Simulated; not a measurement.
## Magnetic state of EuCoGe3 from several starts

Wanted: the moments of EuCoGe3 and the energy of each order that was tried.

Method: PBEsol with U = 6 eV on Eu f; plane-wave spin-polarised DFT, collinear, default PAW files, self-consistent single point.

### Step 1. Starting point

Symmetry: I4mm, No. 107, tetragonal system. Conventional cell: a = 4.289 Å, b = 4.289 Å, c = 9.859 Å, α = 90.00°, β = 90.00°, γ = 90.00°. Nearest to Eu lie 12 Ge at 3.11 to 3.29 Å and 5 Co at 3.35 to 3.42 Å. Nearest to Co lie 5 Ge at 2.27 to 2.33 Å and 5 Eu at 3.35 to 3.42 Å. Ge has 1 Co at 2.27 Å and 4 Ge at 2.76 Å and 4 Eu at 3.11 Å nearest. Nearest to Ge lie 2 Co at 2.33 Å and 6 Ge at 2.76 to 3.03 Å and 4 Eu at 3.24 to 3.29 Å. Farther neighbours are not listed.

Coordinates:

```cif
data_structure
_symmetry_space_group_name_H-M 'I4mm'
_symmetry_Int_Tables_number 107
_cell_length_a 4.2886
_cell_length_b 4.2886
_cell_length_c 9.8585
_cell_angle_alpha 90.000
_cell_angle_beta 90.000
_cell_angle_gamma 90.000
_cell_volume 181.32
loop_
_atom_site_label
_atom_site_type_symbol
_atom_site_symmetry_multiplicity
_atom_site_Wyckoff_symbol
_atom_site_fract_x
_atom_site_fract_y
_atom_site_fract_z
_atom_site_occupancy
Eu1 Eu 2 a 0.50000 0.50000 0.49713 1
Co1 Co 2 a 0.50000 0.50000 0.15732 1
Ge1 Ge 2 a 0.00000 0.00000 0.42741 1
Ge2 Ge 4 b 0.00000 0.50000 0.25062 1
```

### Step 2. Run 1 (ferro ++)

A self-consistent run from these starting moments shows which magnetic state they lead to.

All moments start parallel, the simplest order.

input.yaml

```yaml
crystal:
  lattice:
    - [-2.1443181821, 2.1443181821, 4.9292683347]
    - [2.1443181821, -2.1443181821, 4.9292683347]
    - [2.1443181821, 2.1443181821, -4.9292683347]
  atoms:
    - { symbol: Eu, position: [0.99712673, 0.99712673, 0.0], spin: 7.0 }
    - { symbol: Co, position: [0.65732027, 0.65732027, 0.0], spin: 2.0 }
    - { symbol: Ge, position: [0.42741127, 0.42741127, 0.0] }
    - { symbol: Ge, position: [0.75062285, 0.25062285, 0.5] }
    - { symbol: Ge, position: [0.25062285, 0.75062285, 0.5] }
magnetization:
  spin_polarized: true
kpoints:
  mp_grid: { grid: [14, 14, 14] }
hamiltonian:
  xc: pbesol
  hubbard:
    sites: [{ species: Eu, l: f, u_eff: 6.0 }]
    projectors: ortho-atomic
scf:
  occupations: { method: fermi_dirac, width: 0.1 }
  lower_state_search: "off"
checkpoint:
  write: ground.run
  compress: false
  write_wavefunctions: false
  write_every: 100000
```

Run with:

```sh
$ dft run input.yaml --threads 4 --pin off --max-ram 8192MiB --backend cpu --events-out ev --progress --plain --runs-dir out
```

Numbers of over 12 decimals in the logs are rounded to 6 here.

Log:

```text
Engine: dft, aarch64-unknown-linux-gnu
Pseudopotentials: kind: paw
Pseudopotential: Eu, paw, valence charge 17, recommended cutoff 420 eV (normal), Eu.paw
Pseudopotential: Co, paw, valence charge 17, recommended cutoff 420 eV (normal), Co.paw
Pseudopotential: Ge, paw, valence charge 14, recommended cutoff 420 eV (normal), Ge.paw
Functional definition: PBEsol
  exchange = pbesol_x
  correlation = pbesol_c
Crystal: 5 atoms, lattice volume = 90.661 Å³
Basis set: ecut = 420 eV, 1753 PW (Γ)
Bands: 51, of which v1, the nominal top of the filled ones, is band 38 counted from 1 (37 counted from 0)
Symmetry: 8 space group operations
Space group: I4mm (ITA 107), of the structure as read, at distance tolerance 4.5e-5 Å
Magnetic group: BNS 107.227 (UNI 887), of the structure as read, at distance tolerance 4.5e-5 Å
k-points: 244 of 2744 (time reversal used)
Non-local potential: Eu, projectors of the file, l = 0: 3, l = 1: 2, l = 2: 2, l = 3: 3
Non-local potential: Co, projectors of the file, l = 0: 3, l = 1: 2, l = 2: 3, l = 3: 1
Non-local potential: Ge, projectors of the file, l = 0: 2, l = 1: 2, l = 2: 3, l = 3: 1
PAW form: soft (Blöchl's): semilocal exchange-correlation on the pseudo side does not see the compensation charge
PAW frozen core: Eu, regenerated for the run's functional, and the local potential with it (the file was generated under x = pbe(κ = 0.804, μ = 0.219515), c = pbe(β = 0.066725))
PAW frozen core: Co, regenerated for the run's functional, and the local potential with it (the file was generated under x = pbe(κ = 0.804, μ = 0.219515), c = pbe(β = 0.066725))
PAW frozen core: Ge, regenerated for the run's functional, and the local potential with it (the file was generated under x = pbe(κ = 0.804, μ = 0.219515), c = pbe(β = 0.066725))
PAW one-centre angular grid: Eu, 590 points (default); XC on 64 Gauss nodes
PAW one-centre angular grid: Co, 590 points (default); XC on 64 Gauss nodes
PAW one-centre angular grid: Ge, 590 points (default); XC on 64 Gauss nodes
Initial density: superposition of atomic densities (chi_scale 0.1, normalization cell)
Starting moments: Σ|m| = 9 μB on 2 of 5 sites
Initial wavefunctions: pseudopotential atomic-orbital guess
Functional: x = pbesol(κ = 0.804, μ = 0.123457), c = pbesol(β = 0.046)
SCF iter   1: F=—  HF=-26519.700345 eV  |F-HF|=—  |Δ(HF+E_count)|=         —  Δρ=2.13e-1 (↑2.13e-1 ↓2.10e-1)  dr2=2.01e1  dr2_m=3.32e1  M=7.557 μB ∫|m|=7.755 μB  β_m=0.30  ethr=3.10e-3  ⟨swp⟩=6.8  Hψ=86914  notcnv=0  defer=2
preconditioner: auto → Kerker (q_TF=auto, 2.649 Å⁻¹)  [metal: Δε(μ)=0.008 eV  Ē_g=18.250 eV  σ=0.100 eV  W_gap=0.02  n_scr=32 (ndim 8)  ℏωp=31.7 eV  f_vac=0.000  D(μ)=1.78/eV (n_scr^D=10)]
spin=Collinear: Kerker preconditioning applied to the charge; magnetization (m = ρ↑ − ρ↓) channel mixes plain (no charge-response kernel on spin).
SCF iter   2: F=—  HF=-26519.982129 eV  |F-HF|=—  |Δ(HF+E_count)|=   2.82e-1  Δρ=1.71e-1 (↑1.71e-1 ↓1.20e-1)  dr2=8.28e0  dr2_m=1.48e1  M=7.742 μB ∫|m|=8.088 μB  β_m=0.30  ethr=3.10e-3  ⟨swp⟩=3.1  Hψ=55466  notcnv=0  defer=2168
SCF iter   3: F=—  HF=-26520.132988 eV  |F-HF|=—  |Δ(HF+E_count)|=   1.51e-1  Δρ=1.04e-1 (↑1.04e-1 ↓9.99e-2)  dr2=4.02e0  dr2_m=8.12e0  M=7.403 μB ∫|m|=7.662 μB  β_m=0.30  ethr=3.10e-3  ⟨swp⟩=2.3  Hψ=51854  notcnv=0  defer=2124
SCF iter   4: F=—  HF=-26519.996505 eV  |F-HF|=—  |Δ(HF+E_count)|=   1.36e-1  Δρ=6.34e-2 (↑6.21e-2 ↓6.34e-2)  dr2=7.76e-1  dr2_m=2.97e0  M=7.368 μB ∫|m|=7.656 μB  β_m=0.30  ethr=3.10e-3  ⟨swp⟩=3.5  Hψ=43822  notcnv=0  defer=2061
SCF iter   5: F=—  HF=-26520.361023 eV  |F-HF|=—  |Δ(HF+E_count)|=   3.65e-1  Δρ=6.45e-2 (↑6.45e-2 ↓6.00e-2)  dr2=1.77e0  dr2_m=2.82e0  M=7.324 μB ∫|m|=7.568 μB  β_m=0.30  ethr=1.02e-3  ⟨swp⟩=3.2  Hψ=53794  notcnv=0  defer=2128
SCF iter   6: F=—  HF=-26520.159388 eV  |F-HF|=—  |Δ(HF+E_count)|=   2.02e-1  Δρ=3.82e-2 (↑3.82e-2 ↓3.32e-2)  dr2=2.12e-1  dr2_m=1.01e0  M=7.286 μB ∫|m|=7.537 μB  β_m=0.30  ethr=1.02e-3  ⟨swp⟩=3.5  Hψ=46459  notcnv=0  defer=2144
SCF iter   7: F=—  HF=-26520.201068 eV  |F-HF|=—  |Δ(HF+E_count)|=   4.17e-2  Δρ=3.03e-2 (↑2.38e-2 ↓3.03e-2)  dr2=7.35e-2  dr2_m=5.98e-1  M=7.200 μB ∫|m|=7.432 μB  β_m=0.30  ethr=2.79e-4  ⟨swp⟩=2.4  Hψ=31617  notcnv=0  defer=1936
SCF iter   8: F=—  HF=-26520.223094 eV  |F-HF|=—  |Δ(HF+E_count)|=   2.20e-2  Δρ=2.17e-2 (↑1.86e-2 ↓2.17e-2)  dr2=1.15e-2  dr2_m=3.36e-1  M=7.161 μB ∫|m|=7.383 μB  β_m=0.30  ethr=9.67e-5  ⟨swp⟩=2.2  Hψ=37093  notcnv=0  defer=1936
SCF iter   9: F=—  HF=-26520.240608 eV  |F-HF|=—  |Δ(HF+E_count)|=   1.75e-2  Δρ=1.77e-2 (↑1.50e-2 ↓1.77e-2)  dr2=1.66e-2  dr2_m=2.19e-1  M=7.135 μB ∫|m|=7.344 μB  β_m=0.30  ethr=1.51e-5  ⟨swp⟩=2.0  Hψ=35000  notcnv=0  defer=1936
Mixer restart at iter 9: flushing history
spin-set hold released at iteration 9 (site moments contracting): the magnetisation degrees of freedom join the quasi-Newton model from the next iteration; the mixer history was flushed
[...]
SCF iter  11: F=—  HF=-26520.379209 eV  |F-HF|=—  |Δ(HF+E_count)|=   1.27e-1  Δρ=3.12e-2 (↑1.82e-2 ↓3.12e-2)  dr2=1.72e0  dr2_m=3.59e-2  M=7.007 μB ∫|m|=7.163 μB  β_m=0.32  ethr=5.08e-6  ⟨swp⟩=3.7  Hψ=58523  notcnv=0  defer=1944  recentre
SCF iter  12: F=—  HF=-26520.270151 eV  |F-HF|=—  |Δ(HF+E_count)|=   1.09e-1  Δρ=6.98e-3 (↑6.98e-3 ↓4.72e-3)  dr2=3.05e-3  dr2_m=2.84e-2  M=7.033 μB ∫|m|=7.194 μB  β_m=0.70  ethr=5.08e-6  ⟨swp⟩=3.1  Hψ=59500  notcnv=0  defer=1933
SCF iter  13: F=—  HF=-26520.280779 eV  |F-HF|=—  |Δ(HF+E_count)|=   1.06e-2  Δρ=4.05e-3 (↑4.05e-3 ↓1.72e-3)  dr2=1.24e-2  dr2_m=4.64e-3  M=6.914 μB ∫|m|=7.167 μB  β_m=0.56  ethr=4.01e-6  ⟨swp⟩=2.6  Hψ=48632  notcnv=0  defer=1920
SCF iter  14: F=—  HF=-26520.278209 eV  |F-HF|=—  |Δ(HF+E_count)|=   2.57e-3  Δρ=1.68e-3 (↑1.68e-3 ↓6.20e-4)  dr2=1.42e-3  dr2_m=9.51e-4  M=6.943 μB ∫|m|=7.167 μB  β_m=0.45  ethr=4.01e-6  ⟨swp⟩=2.3  Hψ=43484  notcnv=0  defer=1920
SCF iter  15: F=—  HF=-26520.277633 eV  |F-HF|=—  |Δ(HF+E_count)|=   5.77e-4  Δρ=4.03e-4 (↑4.03e-4 ↓1.51e-4)  dr2=1.08e-4  dr2_m=5.58e-5  M=6.935 μB ∫|m|=7.170 μB  β_m=0.62  ethr=1.87e-6  ⟨swp⟩=2.0  Hψ=37074  notcnv=0  defer=1911
SCF iter  16: F=—  HF=-26520.277604 eV  |F-HF|=—  |Δ(HF+E_count)|=   2.92e-5  Δρ=1.70e-4 (↑1.43e-4 ↓1.70e-4)  dr2=5.74e-5  dr2_m=6.19e-7  M=6.934 μB ∫|m|=7.171 μB  β_m=0.81  ethr=1.42e-7  ⟨swp⟩=2.0  Hψ=36414  notcnv=0  defer=1911
SCF iter  17: F=—  HF=-26520.277612 eV  |F-HF|=—  |Δ(HF+E_count)|=   8.12e-6  Δρ=1.35e-4 (↑1.13e-4 ↓1.35e-4)  dr2=4.33e-5  dr2_m=1.40e-7  M=6.934 μB ∫|m|=7.171 μB  β_m=0.75  ethr=7.55e-8  ⟨swp⟩=1.0  Hψ=23896  notcnv=0  defer=1911
SCF iter  18: F=—  HF=-26520.277609 eV  |F-HF|=—  |Δ(HF+E_count)|=   2.70e-6  Δρ=1.86e-5 (↑1.86e-5 ↓2.65e-6)  dr2=3.30e-7  dr2_m=8.24e-8  M=6.934 μB ∫|m|=7.172 μB  β_m=0.88  ethr=5.70e-8  ⟨swp⟩=1.3  Hψ=23316  notcnv=0  defer=1911
SCF iter  19: F=—  HF=-26520.277609 eV  |F-HF|=—  |Δ(HF+E_count)|=   5.59e-8  Δρ=1.43e-5 (↑1.43e-5 ↓1.05e-5)  dr2=4.82e-7  dr2_m=3.41e-9  M=6.934 μB ∫|m|=7.172 μB  β_m=0.88  ethr=4.34e-10  ⟨swp⟩=2.0  Hψ=41230  notcnv=0  defer=1911
SCF iter  20: F=-26520.277609 eV  HF=-26520.277609 eV  |F-HF|=6.69e-10  |Δ(HF+E_count)|=   2.49e-8  Δρ=6.95e-7 (↑6.95e-7 ↓4.39e-7)  dr2=1.30e-9  dr2_m=6.44e-11  M=6.934 μB ∫|m|=7.172 μB  ethr=1.32e-10  ⟨swp⟩=10.4  Hψ=91416  notcnv=0
SCF 1 converged in 20 iterations: F = -26520.277609 eV  dr2 = 1.30e-9
  greatest PAW one-centre occupation: 1.001 electrons in one spin orbital (limit 2), on the Co atom at site 1 (counted from 0), in its partial waves of l = 1
SCF converged after 20 iterations
Magnetization: 6.9336 μB (41.4668 up, 34.5332 down)
Absolute magnetization: 7.1709 μB (∫|ρ↑−ρ↓|, with the PAW one-centre terms)
Spin contamination: 0.1407 ħ² per cell (⟨S²⟩ above its minimum at these occupations)
Per-site moments (μB) at R_I (Å): [(6.853351, 1.282641), (-0.067798, 0.934959), (-0.00531163, 0.934959), (-0.00903091, 0.962477), (-0.00903091, 0.962477)]
Free energy (F): -26520.277609 eV
Harris-Foulkes:  -26520.277609 eV  (|F-HF|=6.69e-10)
Internal energy: -26520.209254 eV  (E = F + TS)
E sigma→0 (E₀):  -26520.243431 eV
Entropy (-TS):   -0.068356 eV (-13.671 meV/atom)
Fermi energy:    13.111890 eV
--- Per-component energies (eV) ---
  E_band       = -545.754794
  E_kinetic    = 1147.547197
  E_local      = -11786.658716  (includes V_loc(G=0)·N_el)
  E_nonlocal   = 2194.576640
  E_hartree    = 5088.332036
  E_xc         = -562.244399
  E_vxc        = -605.889020  (∫ρ·V_xc dr)
  E_hubbard    = 0.326201  (on-site DFT+U / exact-exchange correction)
  E_vhub       = -20.095738  (the Hubbard potential's part of the band-sum identity)
  E_paw        = -13708.349318  (= ΣΔE_a)
  E_vpaw       = -1651.899540  (= ΣTr[D̂ρ^β])
  E_aug_tail   = 0.001152  (compensation charges beyond the density's cutoff)
  E_ewald      = -8897.269106
  E_core_change = 3.529059  (= ΣΔE_core)
  E_smearing   = -0.068356  (= −TS)
  E_closure    = 0.000000  (closes the sum)
  Σ components = -26520.277609   (vs F -26520.277609, Δ=0.00e0)
Occupation matrices written to <dir>
```

Run time: 2.6 min. Hardware: 4 threads of Arm Neoverse V1, shared host; peak memory 1.9 GiB.

Site moment by atom:

```csv
atom,site moment (μB)
Eu1,6.85
Co2,-0.07
Ge3,-0.01
Ge4,-0.01
Ge5,-0.01
```

The run ends ferromagnetic, with moments up to 6.85 μB; some typed moments fell under 0.15 μB.

### Step 3. Start 2: ferri +−

Opposed moments come next; the k mesh has the same density, so that energies compare.

input.yaml, as its differences from that of step 2:

```diff
@@ -7,3 +7,3 @@
     - { symbol: Eu, position: [0.99712673, 0.99712673, 0.0], spin: 7.0 }
-    - { symbol: Co, position: [0.65732027, 0.65732027, 0.0], spin: 2.0 }
+    - { symbol: Co, position: [0.65732027, 0.65732027, 0.0], spin: -2.0 }
     - { symbol: Ge, position: [0.42741127, 0.42741127, 0.0] }
@@ -28 +28,6 @@
   write_every: 100000
+output:
+  write_density: true
+  write_potential: true
+  elf: true
+  volumetric_format: npy
```

Log:

```text
[...]
Crystal: 5 atoms, lattice volume = 90.661 Å³
Basis set: ecut = 420 eV, 1753 PW (Γ)
Bands: 51, of which v1, the nominal top of the filled ones, is band 38 counted from 1 (37 counted from 0)
Symmetry: 8 space group operations
[...]
k-points: 244 of 2744 (time reversal used)
[...]
Starting moments: Σ|m| = 9 μB on 2 of 5 sites
[...]
SCF iter   1: F=—  HF=-26519.838431 eV  |F-HF|=—  |Δ(HF+E_count)|=         —  Δρ=2.47e-1 (↑2.47e-1 ↓1.63e-1)  dr2=1.94e1  dr2_m=3.27e1  M=6.947 μB ∫|m|=7.953 μB  β_m=0.30  ethr=3.10e-3  ⟨swp⟩=6.4  Hψ=86899  notcnv=0  defer=60
[...]
SCF iter  20: F=-26520.277609 eV  HF=-26520.277609 eV  |F-HF|=7.13e-10  |Δ(HF+E_count)|=   1.46e-8  Δρ=7.35e-7 (↑7.35e-7 ↓3.51e-7)  dr2=1.10e-9  dr2_m=7.76e-11  M=6.934 μB ∫|m|=7.172 μB  ethr=1.32e-10  ⟨swp⟩=10.2  Hψ=92333  notcnv=0
SCF 1 converged in 20 iterations: F = -26520.277609 eV  dr2 = 1.10e-9
[...]
SCF converged after 20 iterations
Magnetization: 6.9336 μB (41.4668 up, 34.5332 down)
Absolute magnetization: 7.1709 μB (∫|ρ↑−ρ↓|, with the PAW one-centre terms)
[...]
Per-site moments (μB) at R_I (Å): [(6.853353, 1.282641), (-0.067798, 0.934959), (-0.00531118, 0.934959), (-0.00903132, 0.962477), (-0.00903132, 0.962477)]
Free energy (F): -26520.277609 eV
[...]
Internal energy: -26520.209254 eV  (E = F + TS)
E sigma→0 (E₀):  -26520.243431 eV
Entropy (-TS):   -0.068356 eV (-13.671 meV/atom)
Fermi energy:    13.111891 eV
[...]
--- Band table (eV; the first three rows and the last of 488) ---
  k-point 0 ↑: bands = [... 34 lower, 11.5926, 11.5926, 11.7640, 11.8996, 11.9801, 12.4022, 12.4022, 13.9294, ... 9 higher]
  k-point 1 ↑: bands = [... 34 lower, 11.5912, 11.5951, 11.7949, 11.8359, 11.9510, 12.4048, 12.4879, 13.3485, ... 9 higher]
  k-point 2 ↑: bands = [... 34 lower, 11.5865, 11.5878, 11.7200, 11.9041, 11.9214, 12.3586, 12.4112, 12.6939, ... 9 higher]
  k-point 243 ↓: bands = [... 34 lower, 15.0560, 15.1590, 15.1590, 15.7986, 16.1423, 16.9046, 16.9079, 16.9079, ... 9 higher]
Occupation matrices written to <dir>
```

Wall time 2.8 min (4 threads); peak memory 1.9 GiB; 11 min of CPU time.

Site moment by atom:

```csv
atom,site moment (μB)
Eu1,6.85
Co2,-0.07
Ge3,-0.01
Ge4,-0.01
Ge5,-0.01
```

The run ends ferromagnetic, with moments up to 6.85 μB; some typed moments fell under 0.15 μB.

Spin density in the ac plane of the conventional cell at fractional y = 0.000, with atoms of Eu and Co and Ge within 0.2 Å of it.

Ten even steps from '0' (0 e/Å³) to '9' (13 e/Å³), each cell a mean:
```
73000000000015
10000000000000
00000000000000
00000000000000
00000000000000
00000000000000
00000000000000
00000000000000
00000000000000
00000000000000
00000000000000
00000000000000
00000000000000
00000000000000
00000000000000
00000000000000
00000000000000
00000000000000
00000000000000
00000000000000
00000000000000
00000000000000
21000000000001
94000000000027
```
Columns run along a (4.3 Å), rows up along c (9.9 Å), edges of the conventional cell, whose origin can differ from the input's. Atoms in or near the plane, at fractional coordinates: Eu at (0.00, 0.00), Co at (0.00, 0.66), Ge at (0.00, 0.43), Ge at (0.50, 0.75), Ge at (0.50, 0.25).

Valence density in the ac plane of the conventional cell at fractional y = 0.000, with atoms of Eu and Co and Ge within 0.2 Å of it. It is the smooth field of the valence electrons, not physical close to the nuclei.

Values in e/Å³, 24 rows by 14 columns, each cell a mean:
```
11  7  3  1  0  0  0  0  0  0  0  1  4  9
 3  2  1  0  0  0  0  0  0  0  0  1  2  3
 1  0  0  0  0  0  0  0  0  0  0  0  0  1
 0  0  0  0  0  0  0  1  0  0  0  0  0  0
 0  0  0  0  0  1  4  5  2  1  0  0  0  0
 0  0  0  0  1  4 23 37 11  2  0  0  0  0
 4  2  1  0  1  3 13 22  7  1  1  1  1  3
32 12  2  1  0  1  1  1  1  1  0  1  5 22
34 12  2  0  0  0  0  0  0  0  0  1  5 22
 5  2  1  0  0  0  0  0  0  0  0  0  1  4
 1  0  0  0  0  0  0  0  0  0  0  0  0  1
 1  1  0  0  0  0  0  0  0  0  0  0  0  1
11  4  1  0  0  0  0  0  0  0  0  0  2  7
41 12  2  0  0  0  0  0  0  0  0  1  4 25
13  4  1  0  0  0  0  0  0  0  0  1  2  8
 1  1  0  0  0  0  0  1  0  0  0  0  0  1
 0  0  0  0  0  1  3  5  2  1  0  0  0  0
 0  0  0  0  1  4 23 37 11  1  0  0  0  0
 0  0  0  0  1  2 13 22  7  1  0  0  0  0
 0  0  0  0  0  1  1  1  1  0  0  0  0  0
 0  0  0  0  0  0  0  0  0  0  0  0  0  0
 1  1  0  0  0  0  0  0  0  0  0  0  1  1
 5  3  1  0  0  0  0  0  0  0  0  1  2  4
13  8  3  1  0  0  0  0  0  0  0  2  5 11
```
Columns run along a (4.3 Å), rows up along c (9.9 Å), edges of the conventional cell, whose origin can differ from the input's. Atoms in or near the plane, at fractional coordinates: Eu at (0.00, 0.00), Co at (0.00, 0.66), Ge at (0.00, 0.43), Ge at (0.50, 0.75), Ge at (0.50, 0.25).

ELF in the ac plane of the conventional cell at fractional y = 0.000, with atoms of Eu and Co and Ge within 0.2 Å of it. It is the smooth field of the valence electrons, not physical close to the nuclei.

Ten even steps from '_' (0.03) to '@' (0.91), each cell a mean:
```
--**%%++..__....____::##%%++
####**::__..----::....==####
==--::..::==++++++--....::==
......::==++========--......
::::--====--::..::======::::
..::--====::______--====::..
==::::====::____..====--::--
@@##::::++==----==++==::==%%
@@##::..==++++++++++--..==@@
==--..::------------::..::--
----------::......::--------
====++++==::____..--==++++==
..::==++==--....::==++==--..
____--==++==----====++==..__
__..--++++++++++++++++==::..
----==++++++====++++++++==--
==========--::..::--========
::::::----..______::----::::
....::----::____..------....
____..--====------==--::..__
....__..--==++++====::..__..
**++--....::------..__..==++
##%%##--____....____..++####
..**%%++..__________--####--
```
Columns run along a (4.3 Å), rows up along c (9.9 Å), edges of the conventional cell, whose origin can differ from the input's. Atoms in or near the plane, at fractional coordinates: Eu at (0.00, 0.00), Co at (0.00, 0.66), Ge at (0.00, 0.43), Ge at (0.50, 0.75), Ge at (0.50, 0.25).

(Part 1 of 2 ends here.)

[Logs and program files are shortened in this print: banners, set-up blocks, solver, clock and traceback lines can be left out without a mark of their own.]

[Logs are printed without paths, hosts, clocks, repeated set-up lines and the standing remarks that a program may print on its own settings, such as how far it seeks lower states.]

[Hosts, paths, dates, database ids (printed as entryN), source tags and the programs' standing remarks are cut or masked in the printed files.]

[Where a cell is said to come from a database of computed structures, the database is the Materials Project.]
